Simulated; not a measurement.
# BAs: band edges against volume, part 3 of 4

Aim: follow the gap, extrema and masses of BAs with volume. The cell was relaxed beforehand at this level; its volume lies 2.0 % over that of the starting entry.

DFT PBE, scalar-relativistic, plane waves, PAW.

So far, gap (eV): step 5 (curvature at the band edges, V/V0 1.06) 1.26; step 8 (V/V0 1.03) 1.23; step 11 (V/V0 0.97) 1.17.

### Step 13. Band mesh and path, band mesh 18×18×18, V/V0 0.94

File input.yaml:

```yaml
crystal:
  lattice:
    - [0.0, 2.3555561484, 2.3555561484]
    - [2.3555561484, 0.0, 2.3555561484]
    - [2.3555561484, 2.3555561484, 0.0]
  atoms:
    - { symbol: B, position: [0.0, 0.0, 0.0] }
    - { symbol: As, position: [0.75, 0.75, 0.75] }
kpoints:
  mp_grid: { grid: [10, 10, 10] }
  band_path:
    path:
      - [[0.0, 0.0, 0.0], [-0.5, -0.5, 0.0], [-0.375, -0.375, 0.25]]
      - [[-0.375, 0.0, 0.375], [0.0, 0.0, 0.0], [0.0, 0.0, 0.5], [-0.5, -0.25, 0.25], [-0.5, -0.5, 0.0]]
    npoints: 8
hamiltonian:
  xc: pbe
scf:
  occupations: { method: gaussian, width: 0.01 }
  n_extra_bands: 8
output:
  eigenvalues: true
  boltztrap: { nscf_kmesh: [18, 18, 18] }
checkpoint:
  read: start.run
  write: ck
  compress: false
  write_wavefunctions: false
  write_every: 100000
```

Started as:

```sh
> dft run input.yaml --threads 4 --pin off --max-ram 8192MiB --backend cpu --events-out ev --progress --plain --runs-dir out
```

Numbers of over 12 decimals in the logs are rounded to 6 here.

What it wrote:

```text
[...]
Crystal: 2 atoms, lattice volume = 26.140 Å³
Basis set: ecut = 420 eV, 531 PW (Γ)
Bands: 17, of which v1, the nominal top of the filled ones, is band 9 counted from 1 (8 counted from 0)
Symmetry: 24 space group operations
[...]
k-points: 47 of 1000 (time reversal used)
[...]
--- Band table (eV; the first three rows and the last of 47) ---
  k-point 0: bands = [... 5 lower, -3.9869, 11.8037, 11.8037, 11.8037, 15.1383, 15.1383, 15.1383, 17.0127, ... 4 higher]
  k-point 1: bands = [... 5 lower, -3.8163, 10.3822, 11.4878, 11.4878, 15.3648, 15.5540, 15.5540, 17.8026, ... 4 higher]
  k-point 2: bands = [... 5 lower, -3.3123, 7.9506, 10.8899, 10.8899, 15.2175, 16.2951, 16.2951, 19.3333, ... 4 higher]
  k-point 46: bands = [... 5 lower, 0.5774, 3.4947, 6.2024, 6.4626, 16.3634, 16.7934, 19.8873, 19.9592, ... 4 higher]
[key lines of the parts left out:]
SCF converged after 2 iterations
Free energy (F): -5012.059376 eV
Fermi energy:    12.374218 eV
```

Wall time 1.7 s (4 threads of Arm Neoverse V2, shared host); peak memory 0.29 GiB; 6.2 s of CPU time.

The electronic bands at the labelled points (eV, zero at the Fermi level of the run; v1 is the highest filled band, c1 the lowest empty one):

```csv
point,v3,v2,v1,c1,c2,c3,c4
Γ,-0.57,-0.57,-0.57,2.76,2.76,2.76,4.64
halfway,-4.69,-3.39,-3.39,1.07,4.04,7.06,7.06
X,-9.32,-4.82,-4.82,0.81,0.84,11.23,11.23
halfway,-9.21,-5.70,-4.66,0.99,2.24,10.51,10.64
U,-8.92,-6.79,-4.20,1.46,5.09,8.94,9.56
jump to K,-8.92,-6.79,-4.20,1.46,5.09,8.94,9.56
halfway,-5.81,-4.52,-1.75,3.58,4.44,5.39,6.64
Γ,-0.57,-0.57,-0.57,2.76,2.76,2.76,4.64
halfway,-5.64,-1.77,-1.77,2.72,4.18,4.18,7.63
L,-9.66,-2.46,-2.46,2.37,4.27,4.27,8.40
halfway,-9.12,-5.28,-3.78,3.48,4.32,7.13,8.74
W,-8.81,-6.31,-6.01,4.70,5.60,6.34,6.74
halfway,-9.11,-5.60,-5.48,2.31,2.47,9.45,9.76
X,-9.32,-4.82,-4.82,0.81,0.84,11.23,11.23
```

The electronic bands as a text plot (rows in eV, shown from -8.6 to 4.6 only):

```
    4.4 |+ ++            +      +++   ++    ++++++++ ++  + +
    3.8 |     ++                +++++      +        +  ++   +
    3.3 | +                   ++ +++++   ++         +++
    2.7 |++     ++      +   ++       +++++++++++  ++         +
    2.2 |  ++     +    +   +                    ++           +
    1.6 |    +            +                                   +
    1.1 |     ++   +++++++                                     ++
    0.5 |       +++++
    0.0 |
   -0.6 |*                         ******
   -1.1 | *                      **  *  ****
   -1.7 |  **                   *           *
   -2.2 |  **                 **   **        *****
   -2.8 |    *              **     **    **       ***
   -3.3 |    ***                 **                 **
   -3.9 |       **         *               *          *
   -4.4 |     **  *    ****     ***                  * *
   -5.0 |          ****                                 *     ***
   -5.5 |              *      ***           *         *  *   **
   -6.1 |       **      *                              *  ***
   -6.6 |                *****                          **
   -7.2 |                     **             **
   -7.7 |         *         **
   -8.3 |                                      *
         Γ           X  U|K            Γ         L        W     X
```

On this path the gap is indirect, 1.16 eV, with the valence top at Γ and the conduction bottom between Γ and X. The least direct gap is 3.33 eV.

### Step 14. Effective masses, V/V0 0.94

input.yaml, the sections that differ from step 13:

```yaml
kpoints:
  mp_grid: { grid: [10, 10, 10] }
output:
  eigenvalues: true
  eigenstates:
    kpoints:
      - [0.0, 0.400874661, 0.400874661]
      - [0.0, 0.403873848, 0.403873848]
      - [0.002999187, 0.400874661, 0.403873848]
      - [0.002999187, 0.403873848, 0.400874661]
      - [0.002120746, 0.402995407, 0.405116152]
      - [-0.002120746, 0.402995407, 0.400874661]
      - [0.002120746, 0.405116152, 0.402995407]
      - [-0.002120746, 0.400874661, 0.402995407]
      [... 98 more points cut here ...]
# crystal, hamiltonian, scf, checkpoint: as in step 13
```

What it wrote:

```text
[...]
Crystal: 2 atoms, lattice volume = 26.140 Å³
Basis set: ecut = 420 eV, 531 PW (Γ)
Bands: 17, of which v1, the nominal top of the filled ones, is band 9 counted from 1 (8 counted from 0)
Symmetry: 24 space group operations
[...]
k-points: 47 of 1000 (time reversal used)
[...]
--- Band table (eV; the first three rows and the last of 47) ---
  k-point 0: bands = [... 5 lower, -3.9869, 11.8037, 11.8037, 11.8037, 15.1383, 15.1383, 15.1383, 17.0127, ... 4 higher]
  k-point 1: bands = [... 5 lower, -3.8163, 10.3822, 11.4878, 11.4878, 15.3648, 15.5540, 15.5540, 17.8026, ... 4 higher]
  k-point 2: bands = [... 5 lower, -3.3123, 7.9506, 10.8899, 10.8899, 15.2175, 16.2951, 16.2951, 19.3333, ... 4 higher]
  k-point 46: bands = [... 5 lower, 0.5774, 3.4947, 6.2024, 6.4626, 16.3634, 16.7934, 19.8873, 19.9592, ... 4 higher]
[key lines of the parts left out:]
SCF converged after 2 iterations
Free energy (F): -5012.059376 eV
Fermi energy:    12.374218 eV
```

It took 1.1 s on 4 threads; peak memory 0.29 GiB; 3.8 s of CPU time.

At V/V0 = 0.94 the gap is 1.14 eV, from Γ to Γ–X at 0.80, against 1.17 eV (Γ to Γ–X at 0.80) at 0.97.

### Step 15. Another volume, V/V0 0.9

The next volume of the series.

The cell differs from the one that the last finished run ended in (a 3.331 → 3.283 Å, b 3.331 → 3.283 Å, c 3.331 → 3.283 Å).

File input.yaml:

```yaml
crystal:
  lattice:
    - [0.0, 2.3216585411, 2.3216585411]
    - [2.3216585411, 0.0, 2.3216585411]
    - [2.3216585411, 2.3216585411, 0.0]
  atoms:
    - { symbol: B, position: [0.0, 0.0, 0.0] }
    - { symbol: As, position: [0.75, 0.75, 0.75] }
kpoints:
  mp_grid: { grid: [10, 10, 10] }
hamiltonian:
  xc: pbe
scf:
  occupations: { method: gaussian, width: 0.02 }
output:
  forces: true
  stress: true
  eigenvalues: true
```

What it wrote:

```text
[...]
Crystal: 2 atoms, lattice volume = 25.028 Å³
Basis set: ecut = 420 eV, 531 PW (Γ), exchange–correlation on 48×48×48 points (8 copies of the dense FFT grid, shifted against one another)
Bands: 13, of which v1, the nominal top of the filled ones, is band 9 counted from 1 (8 counted from 0)
Symmetry: 24 space group operations
[...]
k-points: 47 of 1000 (time reversal used)
[...]
--- Band table (eV; the first three rows and the last of 47) ---
  k-point 0: bands = [... 5 lower, -3.6718, 12.5381, 12.5381, 12.5381, 15.9320, 15.9320, 15.9320, 18.3176]
  k-point 1: bands = [... 5 lower, -3.4944, 11.0846, 12.2066, 12.2066, 16.2329, 16.3673, 16.3673, 19.0259]
  k-point 2: bands = [... 5 lower, -2.9696, 8.5790, 11.5833, 11.5833, 16.1661, 17.1318, 17.1318, 20.4327]
  k-point 46: bands = [... 5 lower, 1.1507, 4.0154, 6.6675, 6.9339, 17.1173, 17.6545, 20.8891, 20.9216]
[key lines of the parts left out:]
SCF converged after 6 iterations
Free energy (F): -5011.968643 eV
Fermi energy:    13.085212 eV
P = ⅓ Tr σ = 17.1773 GPa (171.773 kbar)
```

It took 0.48 s on 4 threads; peak memory 0.29 GiB; 1.5 s of CPU time.

The run ends at a pressure of 17.18 GPa.

### Step 16. Band mesh and path, band mesh 18×18×18, V/V0 0.9

input.yaml, the sections that differ from step 15:

```yaml
kpoints:
  mp_grid: { grid: [10, 10, 10] }
  band_path:
    path:
      - [[0.0, 0.0, 0.0], [-0.5, -0.5, 0.0], [-0.375, -0.375, 0.25]]
      - [[-0.375, 0.0, 0.375], [0.0, 0.0, 0.0], [0.0, 0.0, 0.5], [-0.5, -0.25, 0.25], [-0.5, -0.5, 0.0]]
    npoints: 8
scf:
  occupations: { method: gaussian, width: 0.01 }
  n_extra_bands: 8
output:
  eigenvalues: true
  boltztrap: { nscf_kmesh: [18, 18, 18] }
checkpoint:
  read: start.run
  write: ck
  compress: false
  write_wavefunctions: false
  write_every: 100000
# crystal, hamiltonian: as in step 15
```

What it wrote:

```text
[...]
Crystal: 2 atoms, lattice volume = 25.028 Å³
Basis set: ecut = 420 eV, 531 PW (Γ)
Bands: 17, of which v1, the nominal top of the filled ones, is band 9 counted from 1 (8 counted from 0)
Symmetry: 24 space group operations
[...]
k-points: 47 of 1000 (time reversal used)
[...]
--- Band table (eV; the first three rows and the last of 47) ---
  k-point 0: bands = [... 5 lower, -3.6718, 12.5381, 12.5381, 12.5381, 15.9321, 15.9321, 15.9321, 18.3177, ... 4 higher]
  k-point 1: bands = [... 5 lower, -3.4944, 11.0846, 12.2066, 12.2066, 16.2329, 16.3673, 16.3673, 19.0260, ... 4 higher]
  k-point 2: bands = [... 5 lower, -2.9696, 8.5790, 11.5834, 11.5834, 16.1661, 17.1318, 17.1318, 20.4327, ... 4 higher]
  k-point 46: bands = [... 5 lower, 1.1507, 4.0154, 6.6675, 6.9339, 17.1173, 17.6545, 20.8891, 20.9216, ... 4 higher]
[key lines of the parts left out:]
SCF converged after 2 iterations
Free energy (F): -5011.968642 eV
Fermi energy:    13.085317 eV
```

It took 1.6 s on 4 threads; peak memory 0.29 GiB.

Electronic bands along the path, in eV, zero at the Fermi level of the run; v1 is the highest filled band, c1 the lowest empty one:

```csv
point,v3,v2,v1,c1,c2,c3,c4
Γ,-0.55,-0.55,-0.55,2.85,2.85,2.85,5.23
halfway,-4.69,-3.50,-3.50,1.08,4.12,7.33,7.33
X,-9.56,-4.99,-4.99,0.78,0.82,11.69,11.69
halfway,-9.43,-5.91,-4.82,0.96,2.27,10.91,11.09
U,-9.12,-7.07,-4.34,1.45,5.23,9.25,9.97
jump to K,-9.12,-7.07,-4.34,1.45,5.23,9.25,9.97
halfway,-5.90,-4.67,-1.77,3.77,4.58,5.59,6.89
Γ,-0.55,-0.55,-0.55,2.85,2.85,2.85,5.23
halfway,-5.76,-1.80,-1.80,2.97,4.31,4.31,7.95
L,-9.97,-2.52,-2.52,2.66,4.34,4.34,8.49
halfway,-9.39,-5.42,-3.91,3.55,4.49,7.41,9.03
W,-9.00,-6.57,-6.25,4.74,5.88,6.46,7.04
halfway,-9.32,-5.80,-5.69,2.32,2.53,9.80,10.14
X,-9.56,-4.99,-4.99,0.78,0.82,11.69,11.69
```

The electronic bands as a text plot (rows in eV, shown from -8.5 to 5.2 only):

```
    4.9 |+                +      ++   ++            +  +  ++
    4.4 |  ++ ++         +      +  ++       +++++++++++ ++ ++
    3.8 |                       +++        +          ++    +
    3.2 | +             +     ++   +++  +++++       ++
    2.6 |++     ++          ++        ++     +++++++         +
    2.1 |  ++     +    +   +                                 ++
    1.5 |    +     ++ +  ++                                   ++
    0.9 |     ++++   ++++                                      ++
    0.4 |         +++
   -0.2 |
   -0.8 |**                        ********
   -1.4 |                        **  *  *  *
   -1.9 |  **                   *  **       ***
   -2.5 |    *                **         **    *****
   -3.1 |    *              **     **             ****
   -3.7 |     **           *     **                 * *
   -4.2 |       **       **      **        *         *
   -4.8 |     **  *******       *                      *        *
   -5.4 |             *                               * *     **
   -6.0 |       **     *      ***           *          * * ***
   -6.5 |               *   **                          *****
   -7.1 |                ***  **             **
   -7.7 |         *
   -8.3 |                   **
         Γ           X  U|K            Γ         L        W     X
```

On this path the gap is indirect, 1.11 eV, with the valence top at Γ and the conduction bottom between Γ and X. The least direct gap is 3.39 eV.

### Step 17. Curvature at the band edges, V/V0 0.9

input.yaml, the sections that differ from step 16:

```yaml
kpoints:
  mp_grid: { grid: [10, 10, 10] }
output:
  eigenvalues: true
  eigenstates:
    kpoints:
      - [0.0, 0.403144362, 0.403144362]
      - [0.0, 0.40610039, 0.40610039]
      - [0.002956027, 0.403144362, 0.40610039]
      - [0.002956027, 0.40610039, 0.403144362]
      - [0.002090227, 0.40523459, 0.407324817]
      - [-0.002090227, 0.40523459, 0.403144362]
      - [0.002090227, 0.407324817, 0.40523459]
      - [-0.002090227, 0.403144362, 0.40523459]
      [... 98 more points cut here ...]
# crystal, hamiltonian, scf, checkpoint: as in step 16
```

What it wrote:

```text
[...]
Crystal: 2 atoms, lattice volume = 25.028 Å³
Basis set: ecut = 420 eV, 531 PW (Γ)
Bands: 17, of which v1, the nominal top of the filled ones, is band 9 counted from 1 (8 counted from 0)
Symmetry: 24 space group operations
[...]
k-points: 47 of 1000 (time reversal used)
[...]
--- Band table (eV; the first three rows and the last of 47) ---
  k-point 0: bands = [... 5 lower, -3.6718, 12.5381, 12.5381, 12.5381, 15.9321, 15.9321, 15.9321, 18.3177, ... 4 higher]
  k-point 1: bands = [... 5 lower, -3.4944, 11.0846, 12.2066, 12.2066, 16.2329, 16.3673, 16.3673, 19.0260, ... 4 higher]
  k-point 2: bands = [... 5 lower, -2.9696, 8.5790, 11.5834, 11.5834, 16.1661, 17.1318, 17.1318, 20.4327, ... 4 higher]
  k-point 46: bands = [... 5 lower, 1.1507, 4.0154, 6.6675, 6.9339, 17.1173, 17.6545, 20.8891, 20.9216, ... 4 higher]
[key lines of the parts left out:]
SCF converged after 2 iterations
Free energy (F): -5011.968642 eV
Fermi energy:    13.085317 eV
```

Run time: 1.1 s. Hardware: 4 threads; peak memory 0.29 GiB; 3.8 s of CPU time.

At V/V0 = 0.9 the gap is 1.09 eV, from Γ to Γ–X at 0.81, against 1.14 eV (Γ to Γ–X at 0.80) at 0.94.

### Step 18. Another volume, V/V0 0.85

The next volume of the series.

The cell differs from the one that the last finished run ended in (a 3.283 → 3.221 Å, b 3.283 → 3.221 Å, c 3.283 → 3.221 Å).

File input.yaml:

```yaml
crystal:
  lattice:
    - [0.0, 2.2778431629, 2.2778431629]
    - [2.2778431629, 0.0, 2.2778431629]
    - [2.2778431629, 2.2778431629, 0.0]
  atoms:
    - { symbol: B, position: [0.0, 0.0, 0.0] }
    - { symbol: As, position: [0.75, 0.75, 0.75] }
kpoints:
  mp_grid: { grid: [10, 10, 10] }
hamiltonian:
  xc: pbe
scf:
  occupations: { method: gaussian, width: 0.02 }
output:
  forces: true
  stress: true
  eigenvalues: true
```

What it wrote:

```text
[...]
Crystal: 2 atoms, lattice volume = 23.637 Å³
Basis set: ecut = 420 eV, 459 PW (Γ), exchange–correlation on 48×48×48 points (8 copies of the dense FFT grid, shifted against one another)
Bands: 13, of which v1, the nominal top of the filled ones, is band 9 counted from 1 (8 counted from 0)
Symmetry: 24 space group operations
[...]
k-points: 47 of 1000 (time reversal used)
[...]
--- Band table (eV; the first three rows and the last of 47) ---
  k-point 0: bands = [... 5 lower, -3.2380, 13.5474, 13.5474, 13.5474, 17.0251, 17.0251, 17.0251, 20.0877]
  k-point 1: bands = [... 5 lower, -3.0516, 12.0455, 13.1945, 13.1945, 17.4119, 17.4864, 17.4864, 20.6957]
  k-point 2: bands = [... 5 lower, -2.4990, 9.4387, 12.5367, 12.5367, 17.4561, 18.2806, 18.2806, 21.9151]
  k-point 46: bands = [... 5 lower, 1.9368, 4.7341, 7.3081, 7.5819, 18.1447, 18.8282, 22.2451, 22.2547]
[key lines of the parts left out:]
SCF converged after 6 iterations
Free energy (F): -5011.767495 eV
Fermi energy:    14.062574 eV
P = ⅓ Tr σ = 29.7231 GPa (297.231 kbar)
```

Elapsed: 0.46 s, on 4 threads; peak memory 0.29 GiB; 1.4 s of CPU time.

The run ends at a pressure of 29.72 GPa.

### Step 19. Band mesh and path, band mesh 18×18×18, V/V0 0.85

input.yaml, the sections that differ from step 18:

```yaml
kpoints:
  mp_grid: { grid: [10, 10, 10] }
  band_path:
    path:
      - [[0.0, 0.0, 0.0], [-0.5, -0.5, 0.0], [-0.375, -0.375, 0.25]]
      - [[-0.375, 0.0, 0.375], [0.0, 0.0, 0.0], [0.0, 0.0, 0.5], [-0.5, -0.25, 0.25], [-0.5, -0.5, 0.0]]
    npoints: 8
scf:
  occupations: { method: gaussian, width: 0.01 }
  n_extra_bands: 8
output:
  eigenvalues: true
  boltztrap: { nscf_kmesh: [18, 18, 18] }
checkpoint:
  read: start.run
  write: ck
  compress: false
  write_wavefunctions: false
  write_every: 100000
# crystal, hamiltonian: as in step 18
```

What it wrote:

```text
[...]
Crystal: 2 atoms, lattice volume = 23.637 Å³
Basis set: ecut = 420 eV, 459 PW (Γ)
Bands: 17, of which v1, the nominal top of the filled ones, is band 9 counted from 1 (8 counted from 0)
Symmetry: 24 space group operations
[...]
k-points: 47 of 1000 (time reversal used)
[...]
--- Band table (eV; the first three rows and the last of 47) ---
  k-point 0: bands = [... 5 lower, -3.2380, 13.5474, 13.5474, 13.5474, 17.0251, 17.0251, 17.0251, 20.0877, ... 4 higher]
  k-point 1: bands = [... 5 lower, -3.0516, 12.0455, 13.1945, 13.1945, 17.4119, 17.4864, 17.4864, 20.6957, ... 4 higher]
  k-point 2: bands = [... 5 lower, -2.4990, 9.4387, 12.5367, 12.5367, 17.4561, 18.2806, 18.2806, 21.9151, ... 4 higher]
  k-point 46: bands = [... 5 lower, 1.9368, 4.7341, 7.3081, 7.5819, 18.1447, 18.8282, 22.2451, 22.2547, ... 4 higher]
[key lines of the parts left out:]
SCF converged after 2 iterations
Free energy (F): -5011.767493 eV
Fermi energy:    14.062679 eV
```

The job ended after 1.6 s (4 threads; peak memory 0.29 GiB).

[end of part 3 of 4]

[Launcher and loader lines and one remark on files are left out of these logs.]

[Logs are printed without paths, hosts, clocks, repeated set-up lines and the standing remarks that a program may print on its own settings, such as how far it seeks lower states.]

[Hosts, paths, dates, database ids (printed as entryN), source tags and the programs' standing remarks are cut or masked in the printed files.]
